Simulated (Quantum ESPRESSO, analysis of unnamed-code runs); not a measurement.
# Vibrations at H_O in VInO4 (Cmcm) from displaced atoms (Quantum ESPRESSO)

Aim: the highest vibrational modes at H_O in VInO4 (Cmcm), charge +1, from forces under small displacements. Model: a cell of 48 host atoms with 1 O taken out and 1 H put in.

Method: Quantum ESPRESSO plane-wave DFT, PBEsol, GBRV 1.5 PBEsol potentials; relaxation and finite-displacement force constants of a defect supercell, in Quantum ESPRESSO 7.5.

**1. The starting structure**

The cell holds 48 atoms: 8 V, 8 In, 31 O and 1 H. Its edges and angles: a = 10.784 Å, b = 8.760 Å, c = 10.261 Å, α = 68.6°, β = 49.1°, γ = 62.3°. It derives from VInO4. Nearest the centre at fractional (0.354, 0.602, 0.398): H29 at 0.01 Å, V5 at 1.63 Å, In16 at 2.11 Å, O18 at 2.76 Å, O34 at 2.77 Å, O45 at 2.80 Å, O22 at 2.93 Å, O23 at 2.95 Å. The cell carries charge +1.

The host's cell was relaxed beforehand at this level; the supercell's shortest repeat is 8.8 Å, and it is sampled at the zone centre.

**2. Relaxation**

Harmonic modes want a structure without forces; the start is slightly displaced and has no symmetry.

Contents of pw.in:

```
&CONTROL
  calculation = 'relax'
  prefix = 'pwscf'
  outdir = './tmp'
  pseudo_dir = './pseudo'
  tprnfor = .true.
  disk_io = 'low'
  nstep = 90
  forc_conv_thr = 0.00047
  etot_conv_thr = 0.0001
/
&SYSTEM
  ibrav = 0
  nat = 48
  ntyp = 4
  ecutwfc = 45
  ecutrho = 360
  nbnd = 205
  occupations = 'smearing'
  smearing = 'fd'
  degauss = 0.00073499
  tot_charge = 1
  nosym = .true.
/
&ELECTRONS
  conv_thr = 5d-08
  electron_maxstep = 100
  mixing_beta = 0.5
/
&IONS
  ion_dynamics = 'bfgs'
/
ATOMIC_SPECIES
V     50.9415 v_pbesol_v1.4.uspp.F.UPF
In   114.8180 in_pbesol_v1.4.uspp.F.UPF
O     15.9990 o_pbesol_v1.2.uspp.F.UPF
H      1.0080 h_pbesol_v1.4.uspp.F.UPF
CELL_PARAMETERS angstrom
   0.0000000000    8.5099537127    6.6235545115
   5.7325315748    0.0000000000    6.6235545115
   5.7325315748    8.5099537127    0.0000000000
ATOMIC_POSITIONS angstrom
V      5.7527820975    3.0734531988    8.3021621211
V      8.5966069962    7.3366954639    8.2944870946
V      2.8961183780    7.3100267497    8.2816490921
V      5.7354475516   11.5638506998    8.2874675226
V      5.7497683033    5.4669017047    4.9913774445
V      8.5767411269    9.7077985061    4.9506052520
V      2.8924976007    9.7023105570    4.9572736703
V      5.7315512912   13.9470293348    4.9820223137
In     2.8826636079    4.2775362959    3.2957762400
In     5.7514863975    8.4872911526    3.3037777449
In     5.7159275106    8.5154827578    9.9155765595
In     8.6415417088   12.7800118076    9.9852929802
In    -0.0005727445    0.0261223271   -0.0208202633
In     2.8530983983    4.2493223493    0.0180914127
In     2.8591589601    4.2662188364    6.6205776567
In     5.7097575797    8.4903310218    6.6262405221
O      2.8584194690    2.1326839260    3.6039314798
O      5.7182114506    6.4209444777    3.5664104904
O      5.7407771691    6.3634415347   10.2229448557
O      8.6046878933   10.6505885106   10.2330004095
O      5.7335728334    2.1124947014    6.8797535702
O      8.6066029760    6.3724977674    6.9172601740
O      2.8459122065    6.3578983627    6.9110438205
O      5.7436854527   10.6140750902    6.9289920924
O      2.8835821710    6.3742051025    3.0171667434
O      5.7435356327   10.6241261618    3.0204706895
O      5.7505387763   10.6201669578    9.6412130609
O      8.6020347153   14.8800509534    9.6554166599
H      5.7416078804    6.4001966361    6.3193744042
O      8.5766650490   10.6714643680    6.3301513589
O      2.8473075849   10.6918172794    6.3630899318
O      5.7285342425   14.9135520868    6.3558328115
O      4.3667540520    0.2155633752    4.9958432263
O      7.1717319253    4.4652730168    4.9700014293
O      1.4929207678    4.4816337189    4.9645457112
O      4.3376226622    8.7188626985    4.9383757847
O      7.1495117114    8.3358838754    8.2715588747
O      9.9669294096   12.5558927068    8.2401286651
O      4.2670621963   12.5643902153    8.2832147899
O      7.1147179173   16.8359709821    8.2972460579
O      1.4846772958    4.0121965791    1.6539808715
O      4.3602052139    8.2971694075    1.6647990619
O      4.3552735574    8.3067353101    8.2723226845
O      7.2256943369   12.5510544294    8.2576270628
O      4.2369502715    4.4692696866    4.9631829951
O      7.1298859256    8.7638816308    4.9821458623
O      7.1332082621    8.6984703446   11.6205831628
O     10.0071320329   12.9691938326   11.6064787853
K_POINTS gamma
```

Run with:

```bash
OMP_NUM_THREADS=1 mpirun -n 4 pw.x -in pw.in > pw.out
```

The program printed:

```text
[shortened: banners, details of potentials and solvers, and blank lines are left out]
     gamma-point specific algorithms are used
     one sub-group per band group will be used
     scalapack distributed-memory algorithm (size of sub-group:  2*  2 procs)
     bravais-lattice index     =            0
     lattice parameter (alat)  =      20.3785  a.u.
     unit-cell volume          =    4361.0530 (a.u.)^3
     number of atoms/cell      =           48
     number of atomic types    =            4
     number of electrons       =       394.00
     number of Kohn-Sham states=          205
     kinetic-energy cutoff     =      45.0000  Ry
     charge density cutoff     =     360.0000  Ry
     scf convergence threshold =      5.0E-08
     mixing beta               =       0.5000
     number of iterations used =            8  plain     mixing
     energy convergence thresh.=      1.0E-04
     force convergence thresh. =      4.7E-04
     Exchange-correlation= SLA  PW   PSX  PSC
                           (   1   4  10   8   0   0   0)
     nstep                     =           90
     crystal axes: (cart. coord. in units of alat)
               a(1) = (   0.000000   0.789141   0.614212 )
               a(2) = (   0.531586   0.000000   0.614212 )
               a(3) = (   0.531586   0.789141   0.000000 )
     PseudoPot. # 1 for V  read from file:
     v_pbesol_v1.4.uspp.F.UPF
     Pseudo is Ultrasoft + core correction, Zval = 13.0
[...]
PseudoPot. # 2 for In read from file:
     in_pbesol_v1.4.uspp.F.UPF
     Pseudo is Ultrasoft + core correction, Zval = 13.0
[...]
PseudoPot. # 3 for O  read from file:
     o_pbesol_v1.2.uspp.F.UPF
     Pseudo is Ultrasoft + core correction, Zval =  6.0
[...]
PseudoPot. # 4 for H  read from file:
     h_pbesol_v1.4.uspp.F.UPF
     Pseudo is Ultrasoft, Zval =  1.0
     atomic species   valence    mass     pseudopotential
     V                13.00    50.94150     V ( 1.00)
     In               13.00   114.81800     In( 1.00)
     O                 6.00    15.99900     O ( 1.00)
     H                 1.00     1.00800     H ( 1.00)
     No symmetry found
     site n.     atom                  positions (alat units)
         1        V      tau(   1) = (   0.5334642   0.2850060   0.7698721  )
         2        V      tau(   2) = (   0.7971764   0.6803429   0.7691603  )
         3        V      tau(   3) = (   0.2685614   0.6778698   0.7679699  )
         4        V      tau(   4) = (   0.5318567   1.0723334   0.7685094  )
[...]
number of k points=     1  Fermi-Dirac smearing, width (Ry)=  0.0007
                       cart. coord. in units 2pi/alat
        k(    1) = (   0.0000000   0.0000000   0.0000000), wk =   2.0000000
     Dense  grid:   251534 G-vectors     FFT dimensions: ( 125, 100, 120)
     Smooth grid:    88972 G-vectors     FFT dimensions: (  90,  72,  90)
     Check: negative core charge=   -0.000002
     starting charge     382.9908, renormalised to     394.0000
     Self-consistent Calculation
     iteration #  1     ecut=    45.00 Ry     beta= 0.50
     total energy              =   -3214.40157599 Ry
     estimated scf accuracy    <      31.09954810 Ry
     iteration #  2     ecut=    45.00 Ry     beta= 0.50
     total energy              =   -3196.11598615 Ry
     estimated scf accuracy    <     255.19564057 Ry
     iteration #  3     ecut=    45.00 Ry     beta= 0.50
     total energy              =   -3228.95485570 Ry
     estimated scf accuracy    <       9.15027105 Ry
[...]
[... 290 further cycles ...]
[...]
estimated scf accuracy    <       0.00000002 Ry
     iteration #  8     ecut=    45.00 Ry     beta= 0.50
     total energy              =   -3228.69541732 Ry
     estimated scf accuracy    <          4.0E-09 Ry
     iteration #  9     ecut=    45.00 Ry     beta= 0.50
     total energy              =   -3228.69541732 Ry
     estimated scf accuracy    <          2.0E-09 Ry
     iteration # 10     ecut=    45.00 Ry     beta= 0.50
     End of self-consistent calculation
          k = 0.0000 0.0000 0.0000 ( 11114 PWs)   bands (ev):
   -58.5145 -58.0507 -58.0201 -58.0196 -58.0179 -58.0174 -58.0090 -57.9820
   -32.7397 -32.5969 -32.4304 -32.2670 -32.2304 -32.2298 -32.2271 -32.2265
   -32.2213 -32.1938 -32.1268 -32.0919 -32.0913 -32.0892 -32.0886 -32.0875
   -32.0628 -32.0270 -31.9997 -31.9990 -31.9906 -31.9897 -31.9890 -31.9621
[...]
the Fermi energy is     6.7906 ev
!    total energy              =   -3228.69541732 Ry
     estimated scf accuracy    <          2.5E-10 Ry
     smearing contrib. (-TS)   =       0.00000000 Ry
     internal energy E=F+TS    =   -3228.69541732 Ry
     The total energy is F=E-TS. E is the sum of the following terms:
     one-electron contribution =   -1596.08831494 Ry
     hartree contribution      =    1009.62002583 Ry
     xc contribution           =    -677.14045893 Ry
     ewald contribution        =   -1965.08666928 Ry
     convergence has been achieved in  10 iterations
     Forces acting on atoms (cartesian axes, Ry/au):
     atom    1 type  1   force =    -0.00005132    0.00004159    0.00026964
     atom    2 type  1   force =     0.00004577    0.00006056   -0.00009286
     atom    3 type  1   force =    -0.00001530   -0.00006067    0.00010868
     atom    4 type  1   force =     0.00004885    0.00005639   -0.00012968
[...]
Total force =     0.001422     Total SCF correction =     0.000050
     Energy error            =      4.3E-06 Ry
     Gradient error          =      3.9E-04 Ry/Bohr
     bfgs converged in  25 scf cycles and  24 bfgs steps
     (criteria: energy <  1.0E-04 Ry, force <  4.7E-04 Ry/Bohr)
     End of BFGS Geometry Optimization
     Final energy             =   -3228.6954173157 Ry
Begin final coordinates
ATOMIC_POSITIONS (angstrom)
V                5.7361345929        3.0770762348        8.2524545153
V                8.5973879538        7.3074927593        8.2621337129
V                2.8750734709        7.3077419043        8.2613400500
V                5.7362021285       11.5740862287        8.3245651067
[...]
End final coordinates
   JOB DONE.
```

Wall time 22 min (4 MPI ranks of Arm Neoverse V1, shared host); peak memory 1.4 GiB.

Step by step (22 of 25):

| step | energy less that of the first step (eV) |
| --- | --- |
| 0 | 0.0000 |
| 1 | -0.8340 |
| 2 | -0.9860 |
| 3 | -1.0375 |
| 5 | -1.0981 |
| 6 | -1.1122 |
| 7 | -1.1225 |
| 8 | -1.1270 |
| 9 | -1.1303 |
| 10 | -1.1332 |
| 11 | -1.1354 |
| 13 | -1.1379 |
| 14 | -1.1387 |
| 15 | -1.1394 |
| 16 | -1.1399 |
| 17 | -1.1403 |
| 18 | -1.1406 |
| 19 | -1.1408 |
| 21 | -1.1412 |
| 22 | -1.1413 |
| 23 | -1.1414 |
| 24 | -1.1415 |

The atoms that moved most (Å):

| atom | dx | dy | dz | length |
| --- | --- | --- | --- | --- |
| H29 | -0.005 | 0.133 | -0.015 | 0.134 |
| O18 | 0.019 | 0.002 | 0.116 | 0.117 |
| In10 | -0.015 | 0.087 | -0.021 | 0.091 |
| O44 | -0.021 | 0.017 | 0.082 | 0.087 |
| In16 | 0.026 | 0.078 | -0.027 | 0.086 |
| O45 | 0.057 | 0.050 | 0.037 | 0.084 |
| In14 | 0.078 | -0.024 | 0.018 | 0.083 |
| O37 | -0.041 | -0.061 | -0.028 | 0.079 |

First to last step the energy falls by 1.141 eV; the largest move, 0.13 Å, is that of H29.

**3. Displaced atoms**

Forces at +u and −u give one row of force constants by a central difference; the threshold is tighter, since small differences of forces are read.

3 atoms, the light atom and those nearest to it (V5, In16 and H29) are moved by ±0.015 Å along x, y and z, one at a time: 18 runs. The first:

Contents of pw.in:

```
&CONTROL
  calculation = 'scf'
  prefix = 'pwscf'
  outdir = './tmp'
  pseudo_dir = './pseudo'
  tprnfor = .true.
  disk_io = 'low'
/
&SYSTEM
  ibrav = 0
  nat = 48
  ntyp = 4
  ecutwfc = 45
  ecutrho = 360
  nbnd = 205
  occupations = 'smearing'
  smearing = 'fd'
  degauss = 0.00073499
  tot_charge = 1
  nosym = .true.
/
&ELECTRONS
  conv_thr = 1d-09
  electron_maxstep = 100
  mixing_beta = 0.5
  startingpot = 'file'
  startingwfc = 'file'
/
ATOMIC_SPECIES
V     50.9415 v_pbesol_v1.4.uspp.F.UPF
In   114.8180 in_pbesol_v1.4.uspp.F.UPF
O     15.9990 o_pbesol_v1.2.uspp.F.UPF
H      1.0080 h_pbesol_v1.4.uspp.F.UPF
CELL_PARAMETERS angstrom
   0.0000000000    8.5099537127    6.6235545115
   5.7325315748    0.0000000000    6.6235545115
   5.7325315748    8.5099537127    0.0000000000
ATOMIC_POSITIONS angstrom
V      5.7361345929    3.0770762348    8.2524545154
V      8.5973879538    7.3074927594    8.2621337130
[... 2 atom lines left out ...]
V      5.7506184596    5.4433383833    4.9765100028
[... 10 atom lines left out ...]
In     5.7355085839    8.5683539599    6.5995493999
[... 1 atom line left out ...]
O      5.7368823704    6.4227111438    3.6819792376
[... 10 atom lines left out ...]
H      5.7369694304    6.5332684477    6.3039324491
[... 4 atom lines left out ...]
O      7.1765764795    4.5182864704    5.0011977060
[... 10 atom lines left out ...]
O      4.2941615701    4.5189902578    5.0005155765
[... 2 atom lines left out ...]
O      9.9826888753   12.9633361030   11.6056357343
K_POINTS gamma
```

The program printed:

```text
[shortened: banners, details of potentials and solvers, and blank lines are left out]
[banner, memory and clock lines left out]
     gamma-point specific algorithms are used
     one sub-group per band group will be used
     bravais-lattice index     =            0
     lattice parameter (alat)  =      20.3785  a.u.
     unit-cell volume          =    4361.0530 (a.u.)^3
     number of atoms/cell      =           48
     number of atomic types    =            4
     number of electrons       =       394.00
     number of Kohn-Sham states=          205
     kinetic-energy cutoff     =      45.0000  Ry
     charge density cutoff     =     360.0000  Ry
     scf convergence threshold =      1.0E-09
     mixing beta               =       0.5000
     number of iterations used =            8  plain     mixing
     Exchange-correlation= SLA  PW   PSX  PSC
                           (   1   4  10   8   0   0   0)
     crystal axes: (cart. coord. in units of alat)
[...]
Check: negative core charge=   -0.000002
     The initial density is read from file :
     ./tmp/pwscf.save/charge-density
     Self-consistent Calculation
     iteration #  1     ecut=    45.00 Ry     beta= 0.50
     total energy              =   -3228.64130019 Ry
     estimated scf accuracy    <       0.15924123 Ry
     iteration #  2     ecut=    45.00 Ry     beta= 0.50
[...]
total energy              =   -3228.69501462 Ry
     estimated scf accuracy    <          3.2E-09 Ry
     iteration # 17     ecut=    45.00 Ry     beta= 0.50
[...]
k = 0.0000 0.0000 0.0000 ( 11114 PWs)   bands (ev):
   -58.5147 -58.0507 -58.0219 -58.0205 -58.0193 -58.0135 -58.0090 -57.9820
[...]
the Fermi energy is     6.7906 ev
!    total energy              =   -3228.69501462 Ry
     estimated scf accuracy    <          6.4E-10 Ry
[...]
convergence has been achieved in  17 iterations
     Forces acting on atoms (cartesian axes, Ry/au):
     atom    1 type  1   force =    -0.00046262    0.00004371    0.00027173
[...]
Total force =     0.034243     Total SCF correction =     0.000079
```

It took 68 s on 4 MPI ranks; peak memory 1.4 GiB; 4.6 min of CPU time.

Force on H29 when it is itself moved (eV/Å):

| move | Fx | Fy | Fz |
| --- | --- | --- | --- |
| −x | 0.0166 | -0.0051 | -0.0046 |
| +x | -0.0192 | -0.0051 | -0.0047 |
| −y | -0.0013 | 0.0790 | 0.0512 |
| +y | -0.0013 | -0.0899 | -0.0575 |
| −z | -0.0012 | 0.0512 | 0.0839 |
| +z | -0.0014 | -0.0576 | -0.0898 |

The 18 runs took 19 min together.

**4. The modes**

The force constants among the moved atoms are symmetrised, corrected on the diagonal by the sum over all atoms, weighted by the masses and diagonalised.

Frequencies (cm⁻¹): 155, 163, 207, 306, 488, 545, 589, 759, 1601.

The highest, neighbours within 1.3 cm⁻¹ together:

| mode (cm⁻¹) | modes | mostly on | share |
| --- | --- | --- | --- |
| 1601 | 1 | H29 | 0.98 |
| 759 | 1 | H29 | 0.95 |
| 589 | 1 | H29 | 0.77 |
| 545 | 1 | V5 | 0.96 |
| 488 | 1 | V5 | 0.77 |
| 306 | 1 | V5 | 0.97 |
| 207 | 1 | In16 | 1.00 |
| 163 | 1 | In16 | 1.00 |

With one mass changed (modes that lie mostly on that atom and can be followed):

| atom | new mass (u) | mode (cm⁻¹) | with the new mass (cm⁻¹) | old over new |
| --- | --- | --- | --- | --- |
| H29 | 2.014 | 1601 | 1143 | 1.400 |

**5. Summary of results**

```yaml
atoms_displaced: 3
highest_modes: 1601, 759, 589, 545 cm⁻¹
highest_mode_lies_on: H29, share 0.98
```

The highest mode lies at 1601 cm⁻¹, with a share of 0.98 on H29. In the relaxed cell the nearest neighbours of H29 are V5 at 1.72 Å, In16 at 2.06 Å and O18 at 2.62 Å. A mass of 2.01 u on H29 moves the 1601 cm⁻¹ mode to 1143 cm⁻¹, a ratio of 1.400 against 1.414 for the atom alone on a fixed wall. The host's spectrum isn't part of this session; modes inside it are discrete here only because the other atoms are held. The runs told in this session's steps took 41 min of wall time together, on 4 MPI ranks. Limits: harmonic modes at zero temperature, one cell at the zone centre, and PBEsol's own bond lengths, which move frequencies by a few per cent; hydrogen in a bridge or a short hydrogen bond is strongly anharmonic, and modes on the outer displaced atoms depend on the cut.

[Logs are printed without paths, hosts, clocks, repeated set-up lines and the standing remarks that a program may print on its own settings, such as how far it seeks lower states.]

[Hosts, paths, dates, database ids (printed as entryN), source tags and the programs' standing remarks are cut or masked in the printed files.]
